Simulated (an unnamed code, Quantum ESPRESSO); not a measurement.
## ErP: heat capacity C_V against temperature, fitted and tested on a withheld row

System: ErP, 1 Er and 1 P in the cell, space group Fm-3m. Cell as run: a = 3.900, b = 3.900, c = 3.900 Å, angles 60.0, 60.0, 60.0°, 2 atoms.

Method: DFT PBEsol, scalar-relativistic, plane waves, PseudoDojo norm-conserving, 4f in core pseudopotentials (Quantum ESPRESSO 7.5). Settings shared by all rows: cutoff 44 Ry, 12×12×12 k-mesh, Marzari-Vanderbilt occupations, smearing width 0.02 Ry, 4×4×4 q-mesh, acoustic sum rule “crystal”, DOS mesh 14×14×14. The files freeze the 4f shell of Er into the core, so its moment is left out. These are harmonic frequencies at zero temperature: anharmonic shifts and linewidths and thermal expansion are left out. Spin-orbit coupling is left out, which can matter for the heavy elements here. The 4f electrons are frozen in the core as for a trivalent ion, in files made for PBE, so their moments and any magnetic order are left out. The relaxation ran at 44 Ry, under the 56 Ry recommended for these files; the stress of so short a basis can leave the cell about one per cent too small. The cutoff lies under the value recommended for these files.

Harmonic thermodynamic functions per atom, summed over the density of states scaled to three modes an atom; melting is ignored.

Results; the value marked ? is withheld:

| temperature (K) | heat capacity C_V (J/mol-atom/K) |
| --- | --- |
| 0 | 0.00 |
| 50 | 6.43 |
| 100 | 13.95 |
| 200 | 20.80 |
| 300 | 22.92 |
| 400 | 23.76 |
| 500 | 24.18 |
| 600 | 24.41 |
| 700 | 24.55 |
| 800 | 24.64 |
| 900 | 24.70 |
| 1000 | ? |

Q: Choose a law, fit it, and give the withheld heat capacity C_V (temperature = 1000 K).

**Law.** At high temperature the harmonic heat capacity approaches 3R as C_V = 3R (1 − Θ²/20T² + b/T⁴), a parabola in 1/T², with Θ the second-moment Debye temperature. Only rows above 0.85 × 3R are used. In symbols, C_V = c0 + c1 w + c2 w², w = 10⁴/T², with heat capacity C_V in J/mol-atom/K.

**Fit.** Least squares on 7 rows gives c0 = 24.9456, c1 = -19.7559 and c2 = 13.6683.

| temperature (K) | w | computed | fit | computed − fit |
| --- | --- | --- | --- | --- |
| 300 | 0.11111 | 22.92 | 22.919 | 0.001 |
| 400 | 0.0625 | 23.76 | 23.764 | -0.004 |
| 500 | 0.04 | 24.18 | 24.177 | 0.003 |
| 600 | 0.027778 | 24.41 | 24.407 | 0.003 |
| 700 | 0.020408 | 24.55 | 24.548 | 0.002 |
| 800 | 0.015625 | 24.64 | 24.640 | 0.000 |
| 900 | 0.012346 | 24.70 | 24.704 | -0.004 |

The intercept, 24.95, stands against 3R = 24.94 J/(mol K). From the linear term, Θ = √(−20 × 10⁴ c1 / c0) = 398 K.

**Prediction.** At temperature = 1000 K, w = 0.01, so the law predicts 24.749 J/mol-atom/K. The computed value is 24.75 J/mol-atom/K, within one unit of its last digit of the prediction. The row lies beyond the fitted rows, so this is an extrapolation. The miss is of the size of the rounding of the printed values.

Measured cost of this study's runs, whether or not they are used above (PBEsol, ErP, 2 atoms, k-mesh 12×12×12, cutoff 44 Ry, q-mesh 4×4×4), on shared hosts:

| program | run | hardware | wall time |
| --- | --- | --- | --- |
| Quantum ESPRESSO's ph.x | phonons by linear response | 4 MPI ranks of Arm Neoverse V2 | 32 min |
| Quantum ESPRESSO's matdyn.x | phonon density of states, Eliashberg function | 1 thread of Arm Neoverse V2 | 10 s |

Each time is that of one step. Some steps read the files of earlier runs, which need not all be listed here.

[Hosts, paths, dates, database ids (printed as entryN), source tags and the programs' standing remarks are cut or masked in the printed files.]
